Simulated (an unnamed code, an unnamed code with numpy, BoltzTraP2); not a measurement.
# AgCl (Chlorargyrite): band edges, effective masses and transport, part 2 of 2

Aim: where do the bands of AgCl (Chlorargyrite) have their extrema, how heavy are electrons and holes, and what Seebeck coefficient follows?

unnamed code; DFT LDA, scalar-relativistic, plane waves, PAW.

So far, gap (eV): step 5 (effective masses) 0.613.

The database entry behind the starting cell differs from later determinations by our own check (an axis about 1.4 % short against later determinations), so it need not match the best structure at ambient conditions.

## (6) Transport from the interpolated bands

The bands are interpolated by star functions and summed on a fine mesh. With rigid bands and one relaxation time τ, the Seebeck coefficient is free of τ and the conductivities scale with it.

This step: DFT LDA, scalar-relativistic, plane waves, PAW (unnamed code with numpy post-processing).

Numbers from this step:

```yaml
hole_density_of_states_mass_at_300_k: 5.8 m_e, all valleys
electron_density_of_states_mass_at_300_k: 0.245 m_e, all valleys; rough where light
gap_used: 0.6125 eV
```

Rigid bands, constant relaxation time; rows that the mesh does not resolve are left out; x, y and z agree. Transport, by row, the first 40 of 46 rows:

```tsv
T (K)	doping (cm^-3, + holes)	mu - E_VBM (eV)	S x (uV/K)	sigma/tau x (1/(Ω m s))	kappa_e/tau x (W/(m K s))	S² sigma/tau x (W/(m K² s))	R_H, B along z (cm³/C)	Lorenz number (1e-8 V²/K²)	conductivity mass (m_e)	minority/majority carriers	mean S with tau ~ 1/DOS (uV/K)
300	-1.00e21	1.767	-9.3	7.26e19	5.29e14	6.34e9	-0.00613	2.43	0.388	7.20e-31	-2.6
300	-3.00e20	1.196	-18.1	2.69e19	1.96e14	8.82e9	-0.0207	2.43	0.315	9.60e-21	-9.7
300	-1.00e20	0.9085	-35.7	1.01e19	7.20e13	1.29e10	-0.0625	2.38	0.28	1.90e-15	-21.7
300	-3.00e19	0.7461	-77.2	3.19e18	2.13e13	1.90e10	-0.207	2.22	0.265	3.40e-12	-45.6
300	-1.00e19	0.6704	-138.2	1.08e18	6.74e12	2.07e10	-0.624	2.07	0.26	1.90e-10	-97.1
300	-3.00e18	0.6206	-225.5	3.31e17	1.93e12	1.68e10	-2.08	1.94	0.255	4.40e-9	-179.1
300	-1.00e18	0.5866	-314.9	1.11e17	6.31e11	1.10e10	-6.22	1.89	0.254	4.90e-8	-266.2
300	-1.00e17	0.5245	-510.8	1.12e16	6.25e10	2.91e9	-62.2	1.87	0.253	5.40e-6	-461
300	1.00e17	0.211	926.8	4.00e15	2.20e10	3.44e9	51.1	1.84	0.704	5.50e-6	869.5
300	1.00e18	0.1515	728.4	4.00e16	2.19e11	2.12e10	5.11	1.83	0.704	5.50e-8	676.3
300	3.00e18	0.123	633.8	1.20e17	6.58e11	4.82e10	1.7	1.83	0.704	6.10e-9	581.7
300	1.00e19	0.0917	530.2	4.00e17	2.19e12	1.12e11	0.511	1.83	0.705	5.40e-10	478.3
300	3.00e19	0.0629	436.1	1.20e18	6.58e12	2.28e11	0.17	1.83	0.706	5.90e-11	384.5
300	1.00e20	0.0302	334.2	3.98e18	2.20e13	4.44e11	0.0508	1.84	0.709	5.00e-12	283.9
300	3.00e20	-0.0025	244.5	1.18e19	6.59e13	7.05e11	0.0167	1.86	0.717	4.70e-13	197.9
300	1.00e21	-0.0477	154.6	3.83e19	2.18e14	9.15e11	0.00483	1.9	0.736	2.50e-14	122.3
600	-3.00e20	1.191	-36.4	2.67e19	3.82e14	3.54e10	-0.0207	2.38	0.316	3.50e-10	-17.6
600	-1.00e20	0.901	-70.1	9.96e18	1.34e14	4.90e10	-0.0624	2.24	0.283	2.90e-7	-41.3
600	-3.00e19	0.7298	-136.2	3.14e18	3.84e13	5.83e10	-0.208	2.03	0.269	2.60e-5	-93.1
600	-1.00e19	0.6372	-215.6	1.06e18	1.25e13	4.95e10	-0.623	1.96	0.265	4.80e-4	-165.7
600	-3.00e18	0.5621	-309.5	3.25e17	4.62e12	3.11e10	-2.05	2.37	0.262	0.0067	-259.9
600	-1.00e18	0.5043	-372	1.17e17	4.18e12	1.61e10	-5.61	5.98	-	0.059	-347
600	-1.00e17	0.4401	-226.9	4.21e16	8.66e12	2.16e9	-12.1	34.3	-	0.68	-449.5
600	1.00e17	0.4203	-49.4	3.51e16	1.02e13	85800000	-10.9	48.5	-	0.68	-479.2
600	1.00e18	0.3575	589.9	4.68e16	7.87e12	1.63e10	1.13	28	-	0.061	-531.8
600	3.00e18	0.3035	683.8	1.16e17	4.09e12	5.41e10	1.39	5.88	0.736	0.0075	-325.5
600	1.00e19	0.2415	608.5	3.76e17	4.41e12	1.39e11	0.472	1.96	0.75	6.90e-4	300
600	3.00e19	0.1844	516.5	1.12e18	1.07e13	3.00e11	0.159	1.59	0.752	7.60e-5	450
600	1.00e20	0.1211	413.4	3.74e18	3.49e13	6.39e11	0.0477	1.55	0.753	6.70e-6	382.3
600	3.00e20	0.0611	319.7	1.12e19	1.05e14	1.14e12	0.0158	1.56	0.756	7.00e-7	293.9
600	1.00e21	-0.0121	218.9	3.68e19	3.53e14	1.76e12	0.00468	1.6	0.765	5.10e-8	200
900	-3.00e20	1.183	-54.3	2.65e19	5.53e14	7.82e10	-0.0207	2.31	0.318	1.50e-6	-26.4
900	-1.00e20	0.8877	-100.9	9.81e18	1.89e14	1.00e11	-0.0624	2.14	0.287	2.10e-4	-62.5
900	-3.00e19	0.7023	-176.1	3.11e18	6.42e13	9.64e10	-0.205	2.29	0.274	0.0075	-130.7
900	-1.00e19	0.5949	-227.6	1.17e18	5.48e13	6.04e10	-0.537	5.22	-	0.083	-205.7
900	-3.00e18	0.5278	-182.6	6.14e17	8.35e13	2.05e10	-0.896	15.1	-	0.42	-265.3
900	-1.00e18	0.5044	-120.2	5.11e17	9.83e13	7.38e9	-0.951	21.4	-	0.74	-287.3
900	-1.00e17	0.4937	-80	4.77e17	1.05e14	3.06e9	-0.939	24.4	-	0.97	-297.4
900	1.00e17	0.4913	-70.1	4.71e17	1.06e14	2.32e9	-0.932	25.1	-	0.97	-299.6
900	1.00e18	0.4807	-21.8	4.47e17	1.12e14	2.13e8	-0.883	27.8	-	0.75	-309.4
```

Mean of the diagonal. Table of Seebeck coefficient by p-type doping:

```tsv
p-type doping (cm^-3)	300 K (μV/K)	600 K (μV/K)	900 K (μV/K)
1.0e17	927	-49.4	-70.1
1.0e18	728	590	-21.8
3.0e18	634	684	97.9
1.0e19	530	608	400
3.0e19	436	516	514
1.0e20	334	413	448
3.0e20	244	320	356
1.0e21	155	219	254
```

Table of density of states by energy, zero at the valence-band maximum; read off at these points:

energy (eV), density of states (states/eV/cell) and a bar:
```
    -1.50       2.14 #############################
    -1.40       2.14 #############################
    -1.30       2.21 ##############################
    -1.20       2.02 ###########################
    -1.16       2.09 ############################
    -1.10       1.89 ##########################
    -1.00       1.94 ##########################
    -0.96       1.96 ###########################
    -0.90       1.88 ##########################
    -0.80       1.81 #########################
    -0.76       1.82 #########################
    -0.70       1.73 #######################
    -0.60       1.64 ######################
    -0.50       1.59 ######################
    -0.40       1.67 #######################
    -0.30       1.58 #####################
    -0.20       1.56 #####################
    -0.10       1.56 #####################
     0.00       0.07 #
     0.10       0.00 
     0.20       0.00 
     0.30       0.00 
     0.40       0.00 
     0.50       0.00 
     0.60       0.00 
     0.70       0.01 
     0.80       0.02 
     0.90       0.02 
     1.00       0.03 
     1.10       0.03 
     1.20       0.04 
     1.30       0.04 #
     1.40       0.04 #
     1.50       0.05 #
     1.60       0.05 #
     1.70       0.07 #
     1.80       0.07 #
     1.90       0.07 #
     2.00       0.08 #
     2.10       0.17 ##
```

The hot, lightly doped rows show conduction by both carriers. Its onset is set by the gap, which a semilocal level does not get right.

Settings: bands on 20×20×20 points, 1607 star functions (5 a point), sums on 120×120×120; no shift of the gap.

The thermal density-of-states mass of electrons, 0.24 mₑ, agrees with 0.25 mₑ from the curvature and the valley count.

## (7) The same bands in BoltzTraP2

BoltzTraP2 reads the same dense bands, as an independent check.

This step: DFT LDA, scalar-relativistic, plane waves, PAW; rigid bands, constant relaxation time (BoltzTraP2 26.3.1).

On the command line:

```console
$ btp2 -vv -n 4 interpolate -m 3 -e -0.1 -E 0.1 boltztrap.boltztrap
$ btp2 -vv -n 4 integrate interpolation.bt2 300:801:250
```

Numbers of over 12 decimals in the logs are rounded to 6 here.

The log of the run:

```text
[... loader messages cut ...]
INFO    │ successfully loaded a VASP calculation
INFO    │ Fermi energy: 0.324165
INFO    │ Number of independent second-order linear response tensors: 1
INFO    │ Nvalence (before BANDANA) = 26.0
INFO    │ BANDANA output
INFO    │ 8 0.199950 0.232892 True
INFO    │ 9 0.214425 0.234378 True
INFO    │ 10 0.221887 0.245558 True
INFO    │ 11 0.221887 0.312905 True
INFO    │ 12 0.221887 0.312905 True
INFO    │ 13 0.335413 0.501042 True
INFO    │ Nvalence (after BANDANA chops off low and high lying bands) = 10.0
INFO    │ there are 256 irreducible k points in the input
INFO    │ 768 irreducible k points have been requested
INFO    │ 48 unique rotations
INFO    │ 36864 total k points in the sphere
INFO    │ 940 irreducible k points have been generated
INFO    │ the interpolation took 0.414 s
INFO    │ about to save the results to <dir>
INFO    │ saving the results took 0.0609 s
INFO    │ successfully loaded a BT2 calculation
INFO    │ Fermi energy: 0.324165
INFO    │ sucessfully loaded interpolation.bt2
INFO    │ rebuilding the bands took 0.48 s
INFO    │ computing the DOS took 0.343 s
INFO    │ smoothing the DOS took 0.000923 s
INFO    │ Temperatures: [300. 550. 800.]
INFO    │ Fermi level from DFT: 0.324165
INFO    │ Refined Fermi level: 0.324186
INFO    │ Intrinsic chemical potential for each T: [0.32418644 0.32418644 0.33026031]
INFO    │ Chemical potentials: [0.22350697 0.22398187 0.22445677 0.22493167 0.22540658 0.22588148
INFO    │  ...
INFO    │ computing the FD moments took 0.177 s
INFO    │ trace output file: interpolation.trace
INFO    │ conductivity/seebeck output file: interpolation.condtens
INFO    │ Hall coefficient output file: interpolation.halltens
INFO    │ JSON output file: interpolation.btj
```

Elapsed: 5.9 s, on 4 threads of Arm Neoverse V1, shared host; peak memory 0.37 GiB.

Resolved: 1.6 or more steps of the interpolation mesh to the thermal or Fermi wavevector, and some 400 points in the thermal shell; interpolated between the rows of .condtens and .halltens to the stated doping; x, y and z agree. Transport, by row:

```tsv
T (K)	doping (cm^-3, + holes)	mu - E_VBM (eV)	S x (uV/K)	sigma/tau x (1/(Ω m s))	kappa_e/tau x (W/(m K s))	R_H xyz, B along z (cm³/C)	resolved by the mesh
300	-1.00e21	1.765	2.8	6.70e19	5.45e14	-0.00669	no
300	-3.00e20	1.198	-39.2	2.34e19	2.13e14	-0.0237	no
300	-1.00e20	0.9104	-53.4	1.04e19	6.92e13	-0.0605	no
300	-3.00e19	0.7479	-83.5	2.95e18	2.41e13	-0.224	no
300	-1.00e19	0.672	-141	1.10e18	6.30e12	-0.618	no
300	-1.00e18	0.5878	-312.1	1.12e17	6.43e11	-6.19	no
300	1.00e18	0.152	725.9	3.99e16	2.22e11	5.19	yes
300	1.00e19	0.0923	527.8	3.99e17	2.23e12	0.519	yes
300	3.00e19	0.0635	433.8	1.20e18	6.69e12	0.173	yes
300	1.00e20	0.0307	332.1	3.96e18	2.23e13	0.0515	yes
300	3.00e20	-0.0021	243.1	1.17e19	6.67e13	0.0169	yes
300	1.00e21	-0.0477	154	3.82e19	2.19e14	0.00485	no
550	-1.00e21	1.764	-12.9	7.05e19	9.99e14	-0.00631	yes
550	-3.00e20	1.192	-37	2.60e19	3.64e14	-0.0213	no
550	-1.00e20	0.9028	-66.3	1.01e19	1.23e14	-0.0615	no
550	-3.00e19	0.735	-130.2	3.16e18	3.60e13	-0.208	no
550	-1.00e19	0.6454	-205.9	1.07e18	1.16e13	-0.624	no
550	-1.00e18	0.5191	-384.3	1.10e17	1.97e12	-6.06	no
550	1.00e18	0.3238	725.1	4.03e16	2.69e12	3.51	yes
550	1.00e19	0.2153	601.1	3.78e17	3.56e12	0.482	yes
550	3.00e19	0.1629	507.3	1.13e18	1.00e13	0.161	yes
550	1.00e20	0.1047	404.2	3.77e18	3.32e13	0.0482	yes
550	3.00e20	0.0494	310.9	1.12e19	9.96e13	0.016	yes
550	1.00e21	-0.0192	211.1	3.70e19	3.34e14	0.0047	yes
800	-1.00e21	1.759	-24.7	7.15e19	1.43e15	-0.0062	yes
800	-3.00e20	1.186	-49.5	2.64e19	5.03e14	-0.0209	yes
800	-1.00e20	0.8928	-91.1	9.96e18	1.70e14	-0.0619	no
800	-3.00e19	0.7136	-167	3.13e18	5.14e13	-0.206	no
800	-1.00e19	0.6085	-240.2	1.09e18	2.67e13	-0.597	no
800	-1.00e18	0.4933	-182	2.93e17	4.84e13	-1.79	no
800	1.00e18	0.4516	32.2	2.23e17	6.22e13	-1.52	no
800	1.00e19	0.3493	542.3	4.08e17	3.79e13	0.256	yes
800	3.00e19	0.2751	532.1	1.11e18	2.52e13	0.147	yes
800	1.00e20	0.1913	439.7	3.64e18	4.63e13	0.0467	yes
800	3.00e20	0.1127	346.5	1.09e19	1.29e14	0.0156	yes
800	1.00e21	0.0192	244.2	3.59e19	4.32e14	0.00463	yes
```

Where its mesh resolves the carriers it lies within 3 µV/K of the own sums, in the mean over directions.

## (8) Results

```json
{
 "gap": "0.613 eV, indirect",
 "valence-band maximum": "L",
 "conduction-band minimum": "Γ",
 "electron masses (mₑ)": "0.246, 0.246, 0.246",
 "hole valleys": "4",
 "hole masses along [100], from the top branch down (mₑ)": "5.78, 0.332",
 "hole masses along [111], from the top branch down (mₑ)": "0.676, 0.492",
 "Seebeck coefficient at 300 K, n-type 1e19 cm⁻³ (x, y, z)": "-138, -138, -138 µV/K",
 "Seebeck coefficient at 300 K, p-type 1e19 cm⁻³ (x, y, z)": "530, 530, 530 µV/K"
}
```

AgCl (Chlorargyrite) has an indirect gap of 0.61 eV at this level, from L to Γ, with conductivity masses of 0.25 mₑ (from the curvature) for electrons and 0.70 mₑ (thermal average) for holes. The conduction valley is nearly isotropic. The valence top is 2-fold degenerate, so holes have several branches whose masses depend on direction. At 1e20 cm⁻³ and 300 K the power factor over τ is larger for holes, by a factor of 34; equal relaxation times are assumed, which favours heavy bands. At low doping and high temperature, carriers excited across this gap cut the Seebeck coefficient and raise the Lorenz number. BoltzTraP2 and the finer own interpolation differ by 2 µV/K in the median over 5 shared points, 2 at most. Between 1e17 and 1e18 cm⁻³ the Seebeck coefficient of holes falls by 198 µV/K, the (k/e) ln 10 = 198 µV/K a decade of a non-degenerate gas. Semilocal functionals usually give gaps that are too small, and light masses that are too light along with them. Spin–orbit coupling is left out, which can shift and split bands of the heavier elements. The cell is held at the given size, where this functional leaves a pressure of -3.8 GPa; gaps, masses and elastic constants belong to that cell.

[Launcher and loader lines and one remark on files are left out of these logs.]

[Logs are printed without paths, hosts, clocks, repeated set-up lines and the standing remarks that a program may print on its own settings, such as how far it seeks lower states.]

[Hosts, paths, dates, database ids (printed as entryN), source tags and the programs' standing remarks are cut or masked in the printed files.]
